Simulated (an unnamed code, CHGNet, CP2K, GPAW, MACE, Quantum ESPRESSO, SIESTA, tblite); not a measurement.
# I-4 (COD entry) Al2CdS4, size series (56 atoms) in CP2K, part 3 of 4

How do the settings of CP2K change the result for I-4 (COD entry) Al2CdS4, size series (56 atoms)? A plane-wave run serves as the yardstick.

Program: CP2K 2026.2; the method stands at each step. Banners, paths, timers and routine set-up lines are dropped from the logs unmarked, and long logs keep their key lines alone; longer cuts are marked.

So far. Step 6 (PBE+D4, DZVP-MOLOPT-SR, 350/50 Ry, diagonalisation): Against the first run (5.6 %), the force difference from the reference is 5.8 %; the model has changed, so this is no error of the program alone. Step 7 (PBE, DZVP-MOLOPT-SR, 350/30 Ry, diagonalisation): Against the first run (5.6 %), the force difference from the reference is 5.6 %: the change moves forces by 1.4 meV/Å r.m.s., so most of the difference comes from elsewhere.

## 8. r2SCAN, SCAN potentials, DZVP-UZH(SCAN), 600/50 Ry, diagonalisation

Method: Kohn-Sham DFT, r2SCAN, GTH-SCAN pseudopotentials, Gaussian and plane waves, DZVP-MOLOPT (UZH set), diagonalisation.

The input, input.inp:

```
&GLOBAL
  PROJECT cell
  RUN_TYPE ENERGY_FORCE
  PRINT_LEVEL LOW
&END GLOBAL
&FORCE_EVAL
  METHOD QS
  STRESS_TENSOR ANALYTICAL
  &DFT
    BASIS_SET_FILE_NAME BASIS_MOLOPT_UZH
    POTENTIAL_FILE_NAME POTENTIAL_UZH
    &MGRID
      CUTOFF 600
      REL_CUTOFF 50
      NGRIDS 5
    &END MGRID
    &QS
      EPS_DEFAULT 1.0E-12
    &END QS
    &SCF
      SCF_GUESS ATOMIC
      EPS_SCF 1.0E-06
      MAX_SCF 200
      ADDED_MOS 30
      &DIAGONALIZATION
        ALGORITHM STANDARD
      &END DIAGONALIZATION
      &SMEAR ON
        METHOD FERMI_DIRAC
        ELECTRONIC_TEMPERATURE [K] 580
      &END SMEAR
      &MIXING
        METHOD BROYDEN_MIXING
        ALPHA 0.15
        NBROYDEN 8
      &END MIXING
      &PRINT
        &RESTART OFF
        &END RESTART
      &END PRINT
    &END SCF
    &XC
      &XC_FUNCTIONAL
        &MGGA_X_R2SCAN
        &END MGGA_X_R2SCAN
        &MGGA_C_R2SCAN
        &END MGGA_C_R2SCAN
      &END XC_FUNCTIONAL
    &END XC
    &PRINT
      &MULLIKEN ON
      &END MULLIKEN
      &LOWDIN ON
      &END LOWDIN
      &MO ON
        EIGENVALUES T
        OCCUPATION_NUMBERS T
        MO_INDEX_RANGE 157 180
        &EACH
          QS_SCF 0
        &END EACH
        ADD_LAST NUMERIC
      &END MO
    &END PRINT
  &END DFT
  &SUBSYS
    &CELL
      A 11.12800 0.00000 0.00000
      B 0.00000 11.12800 0.00000
      C 0.00000 0.00000 10.32000
    &END CELL
    &COORD
      SCALED
[... 56 atom lines left out: the same atoms as in the first run ...]
    &END COORD
    &KIND Al
      BASIS_SET DZVP-MOLOPT-SCAN-GTH-q3
      POTENTIAL GTH-SCAN-q3
    &END KIND
    &KIND Cd
      BASIS_SET DZVP-MOLOPT-SCAN-GTH-q12
      POTENTIAL GTH-SCAN-q12
    &END KIND
    &KIND S
      BASIS_SET DZVP-MOLOPT-SCAN-GTH-q6
      POTENTIAL GTH-SCAN-q6
    &END KIND
  &END SUBSYS
  &PRINT
    &FORCES ON
    &END FORCES
    &STRESS_TENSOR ON
    &END STRESS_TENSOR
  &END PRINT
&END FORCE_EVAL
```

The run is started by

```console
$ OMP_NUM_THREADS=1 mpirun -np 4 cp2k.psmp -i input.inp > output.txt
```

Numbers of over 12 decimals in the logs are rounded to 6 here.

The log of the run:

```text
CP2K| version string:                                       CP2K version 2026.2
 CP2K| Input file name                                                 input.inp
 GLOBAL| Basis set file name                                    BASIS_MOLOPT_UZH
 GLOBAL| Potential file name                                       POTENTIAL_UZH
 GLOBAL| Run type                                                   ENERGY_FORCE
 GLOBAL| Total number of message passing processes                             4
 GLOBAL| Number of threads for this process                                    1
 TOTAL NUMBERS AND MAXIMUM NUMBERS
  Total number of            - Atomic kinds:                                   3
                             - Atoms:                                         56
[... lines left out ...]
                        Smear method:                                FERMI_DIRAC
[... lines left out ...]
 Number of electrons:                                                        336
[... lines left out ...]
  Step     Update method    Convergence         Total energy    Change
[... lines left out ...]
  *** SCF run converged in    16 steps ***
[... lines left out ...]
  Fermi energy:                                                 0.152355
  Total energy:                                              -727.049617
  Total energy (extrapolated to T->0):                       -727.049617
[... lines left out ...]
 MO| E(Fermi):            0.152355 a.u.          4.145799 eV
[... lines left out ...]
       1     Al       1          2.470863                              0.529137
       2     Al       1          2.485509                              0.514491
       3     Al       1          2.408478                              0.591522
[...]
# Total charge                            336.000000                  0.000000
 !-----------------------------------------------------------------------------!
 LOWDIN POPULATION ANALYSIS
 #  Atom  Element  Kind  Atomic population                           Net charge
[...]
55     S        3          5.907829                              0.092171
      56     S        3          5.877711                              0.122289
 # Total charge                            336.000000                  0.000000
 ENERGY| Total FORCE_EVAL ( QS ) energy [hartree]           -727.049630
 FORCES| Atomic forces [hartree/bohr]
 FORCES|   Atom     x               y               z               |f|
 FORCES|      1 -2.02956607E-02 -1.12590886E-02 -1.32044892E-02   2.67027986E-02
 FORCES|      2 -1.28769701E-02  1.11042127E-02  6.05091858E-04   1.70142891E-02
 FORCES|      3 -3.62734253E-03 -1.62140045E-02  4.00477520E-03   1.70906343E-02
[...]
FORCES|     55  2.50616368E-03  3.97810504E-02 -3.67154815E-03   4.00286534E-02
 FORCES|     56 -4.27060946E-03 -2.40428289E-02 -2.05585381E-02   3.19209839E-02
 FORCES| Sum    -1.75647262E-04 -1.07067240E-03  1.71933395E-03
 FORCES| Total atomic force                                       2.03305203E-03
 STRESS| Analytical stress tensor [bar]
 STRESS|                        x                   y                   z
 STRESS|      x       -1.05885461364E+04   6.84963110368E+03  -1.53492845115E+03
 STRESS|      y        6.84963110368E+03  -9.12429634412E+03   5.00137062856E+03
 STRESS|      z       -1.53492845115E+03   5.00137062856E+03   4.97696433446E+03
 STRESS| 1/3 Trace                                            -4.91195938202E+03
```

Numbers from this run, and their distance from the reference:

```
r.m.s. force component                           : 1.33 eV/Å
r.m.s. difference of force components            : 114.6 meV/Å
longest difference of force vectors              : 383.8 meV/Å
force difference over r.m.s. force               : 9.048 %
slope of forces against the reference's          : 1.047
correlation of force components                  : 0.9973
gap (highest filled to lowest empty level) : 2.549 eV
gap difference                                   : 0.3792 eV
pressure                                         : -0.4912 GPa
pressure difference                              : -1.564 GPa
```

Against the first run (5.6 %), the force difference from the reference is 9.0 %; the model has changed, so this is no error of the program alone.

## 9. PBE, DZVP-MOLOPT (SR for Al, Cd), 350/50 Ry, diagonalisation

Method: Kohn-Sham DFT, PBE, GTH-PBE pseudopotentials, Gaussian and plane waves, DZVP-MOLOPT-GTH, diagonalisation.

Edit input.inp of step 8 so:

```diff
@@ -9,8 +9,7 @@
   &DFT
-    BASIS_SET_FILE_NAME BASIS_MOLOPT_UZH
-    POTENTIAL_FILE_NAME POTENTIAL_UZH
+    BASIS_SET_FILE_NAME BASIS_MOLOPT
+    POTENTIAL_FILE_NAME GTH_POTENTIALS
     &MGRID
-      CUTOFF 600
+      CUTOFF 350
       REL_CUTOFF 50
-      NGRIDS 5
     &END MGRID
@@ -42,7 +41,3 @@
     &XC
-      &XC_FUNCTIONAL
-        &MGGA_X_R2SCAN
-        &END MGGA_X_R2SCAN
-        &MGGA_C_R2SCAN
-        &END MGGA_C_R2SCAN
+      &XC_FUNCTIONAL PBE
       &END XC_FUNCTIONAL
@@ -76,12 +71,12 @@
     &KIND Al
-      BASIS_SET DZVP-MOLOPT-SCAN-GTH-q3
-      POTENTIAL GTH-SCAN-q3
+      BASIS_SET DZVP-MOLOPT-SR-GTH-q3
+      POTENTIAL GTH-PBE-q3
     &END KIND
     &KIND Cd
-      BASIS_SET DZVP-MOLOPT-SCAN-GTH-q12
-      POTENTIAL GTH-SCAN-q12
+      BASIS_SET DZVP-MOLOPT-SR-GTH-q12
+      POTENTIAL GTH-PBE-q12
     &END KIND
     &KIND S
-      BASIS_SET DZVP-MOLOPT-SCAN-GTH-q6
-      POTENTIAL GTH-SCAN-q6
+      BASIS_SET DZVP-MOLOPT-GTH-q6
+      POTENTIAL GTH-PBE-q6
     &END KIND
```

The run is started by

```console
$ OMP_NUM_THREADS=2 cp2k.psmp -i input.inp > output.txt
```

The log of the run:

```text
CP2K| version string:                                       CP2K version 2026.2
 CP2K| Input file name                                                 input.inp
 GLOBAL| Basis set file name                                        BASIS_MOLOPT
 GLOBAL| Potential file name                                      GTH_POTENTIALS
[... lines left out ...]
 Number of electrons:                                                        336
[... lines left out ...]
  Step     Update method    Convergence         Total energy    Change
[... lines left out ...]
  *** SCF run converged in    17 steps ***
[... lines left out ...]
  Fermi energy:                                                 0.153584
  Total energy:                                              -730.061856
  Total energy (extrapolated to T->0):                       -730.061856
[... lines left out ...]
 MO| E(Fermi):            0.153584 a.u.          4.179237 eV
[... lines left out ...]
 ENERGY| Total FORCE_EVAL ( QS ) energy [hartree]           -730.061867
[... lines left out ...]
 FORCES|      1 -2.11613207E-02 -1.30711320E-02 -1.37716886E-02   2.84308880E-02
 FORCES|      2 -1.47662225E-02  1.24498754E-02 -2.48753076E-04   1.93158640E-02
 FORCES|      3 -4.00231486E-03 -1.64337371E-02  3.56240923E-03   1.72851671E-02
[...]
FORCES|     55  1.24212487E-03  3.69783500E-02 -4.67668363E-03   3.72936002E-02
 FORCES|     56 -4.13347103E-03 -2.18746410E-02 -2.19126449E-02   3.12369894E-02
 FORCES| Sum    -3.59780290E-04  1.43714716E-06 -3.77072153E-04
 FORCES| Total atomic force                                       5.21178790E-04
 STRESS| Analytical stress tensor [bar]
 STRESS|                        x                   y                   z
 STRESS|      x        9.06122153930E+03   6.82218592517E+03  -1.43743689437E+03
 STRESS|      y        6.82218592517E+03   1.07484411157E+04   5.99853279453E+03
 STRESS|      z       -1.43743689437E+03   5.99853279453E+03   2.40331438612E+04
 STRESS| 1/3 Trace                                             1.46142688387E+04
```

Hardware: 2 threads.

Against the reference:

| Quantity | Value |
| --- | --- |
| r.m.s. force component | 1.309 eV/Å |
| r.m.s. difference of force components | 60.43 meV/Å |
| longest difference of force vectors | 232.4 meV/Å |
| force difference over r.m.s. force | 4.771 % |
| slope of forces against the reference's | 1.033 |
| correlation of force components | 0.9994 |
| gap (highest filled to lowest empty level) | 2.12 eV |
| gap difference | -0.0495 eV |
| pressure | 1.461 GPa |
| pressure difference | 0.3887 GPa |

Against the first run (5.6 %), the force difference from the reference is 4.8 %, with 824 basis functions against 824.

## 10. PBE, DZVP-MOLOPT-SR, 244/50 Ry, diagonalisation

Method: Kohn-Sham DFT, PBE, GTH-PBE pseudopotentials, Gaussian and plane waves, DZVP-MOLOPT-SR-GTH, diagonalisation.

Edit input.inp of step 9 so:

```diff
@@ -12,3 +12,3 @@
     &MGRID
-      CUTOFF 350
+      CUTOFF 244
       REL_CUTOFF 50
@@ -66,6 +66,6 @@
     &END CELL
-    &COORD
-      SCALED
-[... 56 atom lines left out: the same atoms as in the first run ...]
-    &END COORD
+    &TOPOLOGY
+      COORD_FILE_NAME structure.xyz
+      COORD_FILE_FORMAT XYZ
+    &END TOPOLOGY
     &KIND Al
@@ -79,3 +79,3 @@
     &KIND S
-      BASIS_SET DZVP-MOLOPT-GTH-q6
+      BASIS_SET DZVP-MOLOPT-SR-GTH-q6
       POTENTIAL GTH-PBE-q6
```

The input, structure.xyz:

```xyz
56

[... 56 atom lines left out: the same atoms as in the first run ...]
```

The log of the run:

```text
CP2K| version string:                                       CP2K version 2026.2
 CP2K| Input file name                                                 input.inp
 GLOBAL| Basis set file name                                        BASIS_MOLOPT
 GLOBAL| Potential file name                                      GTH_POTENTIALS
 GLOBAL| Run type                                                   ENERGY_FORCE
 GLOBAL| Total number of message passing processes                             1
 GLOBAL| Number of threads for this process                                    2
 TOTAL NUMBERS AND MAXIMUM NUMBERS
  Total number of            - Atomic kinds:                                   3
                             - Atoms:                                         56
[... lines left out ...]
                        Smear method:                                FERMI_DIRAC
[... lines left out ...]
 Number of electrons:                                                        336
[... lines left out ...]
  Step     Update method    Convergence         Total energy    Change
[... lines left out ...]
  *** SCF run converged in    17 steps ***
[... lines left out ...]
  Fermi energy:                                                 0.153402
  Total energy:                                              -729.990451
  Total energy (extrapolated to T->0):                       -729.990451
[... lines left out ...]
 MO| E(Fermi):            0.153402 a.u.          4.174276 eV
[... lines left out ...]
       1     Al       1          2.683861                              0.316139
       2     Al       1          2.735435                              0.264565
       3     Al       1          2.605448                              0.394552
[...]
# Total charge                            336.000000                  0.000000
 !-----------------------------------------------------------------------------!
 LOWDIN POPULATION ANALYSIS
 #  Atom  Element  Kind  Atomic population                           Net charge
[...]
55     S        3          5.491396                              0.508604
      56     S        3          5.476543                              0.523457
 # Total charge                            336.000000                 -0.000000
 ENERGY| Total FORCE_EVAL ( QS ) energy [hartree]           -729.990461
 FORCES| Atomic forces [hartree/bohr]
 FORCES|   Atom     x               y               z               |f|
 FORCES|      1 -2.11153252E-02 -1.30711187E-02 -1.37148500E-02   2.83691419E-02
 FORCES|      2 -1.47464942E-02  1.24689461E-02 -1.87106163E-04   1.93123980E-02
 FORCES|      3 -3.93430728E-03 -1.63180712E-02  3.52481289E-03   1.71517500E-02
[...]
FORCES|     55  7.30549354E-04  3.68510317E-02 -5.18833008E-03   3.72216470E-02
 FORCES|     56 -3.60213050E-03 -2.18800074E-02 -2.22733857E-02   3.14295049E-02
 FORCES| Sum    -4.84531971E-04  9.86584078E-04  6.62536087E-04
 FORCES| Total atomic force                                       1.28338359E-03
 STRESS| Analytical stress tensor [bar]
 STRESS|                        x                   y                   z
 STRESS|      x        9.34521967991E+03   6.86911474960E+03  -1.43299307510E+03
 STRESS|      y        6.86911474960E+03   1.10770921885E+04   6.00883961727E+03
 STRESS|      z       -1.43299307510E+03   6.00883961727E+03   2.39941645031E+04
 STRESS| 1/3 Trace                                             1.48054921238E+04
```

Against the reference:

```yaml
r_m_s_force_component: 1.313 eV/Å
r_m_s_difference_of_force_components: 71.53 meV/Å
longest_difference_of_force_vectors: 257.1 meV/Å
force_difference_over_r_m_s_force: 5.647 %
slope_of_forces_against_the_reference_s: 1.035
correlation_of_force_components: 0.9991
spacing_of_highest_filled_and_lowest_empty_level: 2.115 eV
gap_difference: -0.0546 eV
pressure: 1.48 GPa
pressure_difference: 0.4078 GPa
energy_less_the_same_level_run_s: 0.0369 meV/atom
r_m_s_force_difference_from_the_same_level_run: 8.38 meV/Å
```

Against the first run (5.6 %), the force difference from the reference is 5.6 %: the change moves forces by 8.4 meV/Å r.m.s., so most of the difference comes from elsewhere.

## 11. PBEsol, PBE potentials, DZVP-MOLOPT-SR, 350/50 Ry, diagonalisation

Method: Kohn-Sham DFT, PBEsol, GTH-PBE pseudopotentials, Gaussian and plane waves, DZVP-MOLOPT-SR-GTH, diagonalisation.

Edit input.inp of step 10 so:

```diff
@@ -12,3 +12,3 @@
     &MGRID
-      CUTOFF 244
+      CUTOFF 350
       REL_CUTOFF 50
@@ -41,3 +41,6 @@
     &XC
-      &XC_FUNCTIONAL PBE
+      &XC_FUNCTIONAL
+        &PBE
+          PARAMETRIZATION PBESOL
+        &END PBE
       &END XC_FUNCTIONAL
@@ -66,6 +69,6 @@
     &END CELL
-    &TOPOLOGY
-      COORD_FILE_NAME structure.xyz
-      COORD_FILE_FORMAT XYZ
-    &END TOPOLOGY
+    &COORD
+      SCALED
+[... 56 atom lines left out: the same atoms as in the first run ...]
+    &END COORD
     &KIND Al
```

The log of the run:

```text
CP2K| version string:                                       CP2K version 2026.2
 CP2K| Input file name                                                 input.inp
 GLOBAL| Basis set file name                                        BASIS_MOLOPT
 GLOBAL| Potential file name                                      GTH_POTENTIALS
 GLOBAL| Run type                                                   ENERGY_FORCE
 GLOBAL| Total number of message passing processes                             1
 GLOBAL| Number of threads for this process                                    2
 TOTAL NUMBERS AND MAXIMUM NUMBERS
  Total number of            - Atomic kinds:                                   3
                             - Atoms:                                         56
[... lines left out ...]
                        Smear method:                                FERMI_DIRAC
[... lines left out ...]
 Number of electrons:                                                        336
[... lines left out ...]
  Step     Update method    Convergence         Total energy    Change
[... lines left out ...]
  *** SCF run converged in    15 steps ***
[... lines left out ...]
  Fermi energy:                                                 0.150497
  Total energy:                                              -728.398834
  Total energy (extrapolated to T->0):                       -728.398834
[... lines left out ...]
 MO| E(Fermi):            0.150497 a.u.          4.095231 eV
[... lines left out ...]
       1     Al       1          2.697423                              0.302577
       2     Al       1          2.755322                              0.244678
       3     Al       1          2.625217                              0.374783
[...]
# Total charge                            336.000000                  0.000000
 !-----------------------------------------------------------------------------!
 LOWDIN POPULATION ANALYSIS
 #  Atom  Element  Kind  Atomic population                           Net charge
[...]
55     S        3          5.471920                              0.528080
      56     S        3          5.456287                              0.543713
 # Total charge                            336.000000                 -0.000000
 ENERGY| Total FORCE_EVAL ( QS ) energy [hartree]           -728.398708
 FORCES| Atomic forces [hartree/bohr]
 FORCES|   Atom     x               y               z               |f|
 FORCES|      1 -2.16223128E-02 -1.39492160E-02 -1.39176762E-02   2.92541749E-02
 FORCES|      2 -1.54819257E-02  1.33178463E-02 -6.10869414E-04   2.04310601E-02
 FORCES|      3 -4.01458077E-03 -1.64225800E-02  3.41665281E-03   1.72479422E-02
[...]
FORCES|     55  1.54391321E-03  3.34341396E-02 -4.40635138E-03   3.37585736E-02
 FORCES|     56 -5.39101321E-03 -1.86907717E-02 -2.16555658E-02   2.91096462E-02
 FORCES| Sum     1.45128352E-06  3.81611636E-05 -2.07525183E-04
 FORCES| Total atomic force                                       2.11009674E-04
 STRESS| Analytical stress tensor [bar]
 STRESS|                        x                   y                   z
 STRESS|      x       -5.55381624753E+03   6.72248798946E+03  -1.36559062202E+03
 STRESS|      y        6.72248798946E+03  -3.91662489804E+03   6.57639111242E+03
 STRESS|      z       -1.36559062202E+03   6.57639111242E+03   8.91220861330E+03
 STRESS| 1/3 Trace                                            -1.86077510756E+02
```

Hardware: 2 threads.

Compared with the plane-wave run:

```yaml
r_m_s_force_component: 1.257 eV/Å
r_m_s_difference_of_force_components: 53.51 meV/Å
longest_difference_of_force_vectors: 145.9 meV/Å
force_difference_over_r_m_s_force: 4.224 %
slope_of_forces_against_the_reference_s: 0.9918
correlation_of_force_components: 0.9991
spacing_of_highest_filled_and_lowest_empty_level: 2.021 eV
gap_difference: -0.1491 eV
pressure: -0.0186 GPa
pressure_difference: -1.091 GPa
```

Against the first run (5.6 %), the force difference from the reference is 4.2 %; another functional landing nearer a PBE reference means that errors partly cancel.

The difference per atom is largest on S (0.12 eV/Å on average, against 0.044 on Cd).

[end of part 3 of 4]

[Also dropped from logs without a mark: logging warnings of Python, and SIESTA's first energy breakdown and zero terms.]

[Logs are printed without paths, hosts, clocks, repeated set-up lines and the standing remarks that a program may print on its own settings, such as how far it seeks lower states.]

[Hosts, paths, dates, database ids (printed as entryN), source tags and the programs' standing remarks are cut or masked in the printed files.]

[This study's Quantum ESPRESSO runs used version 7.5.]
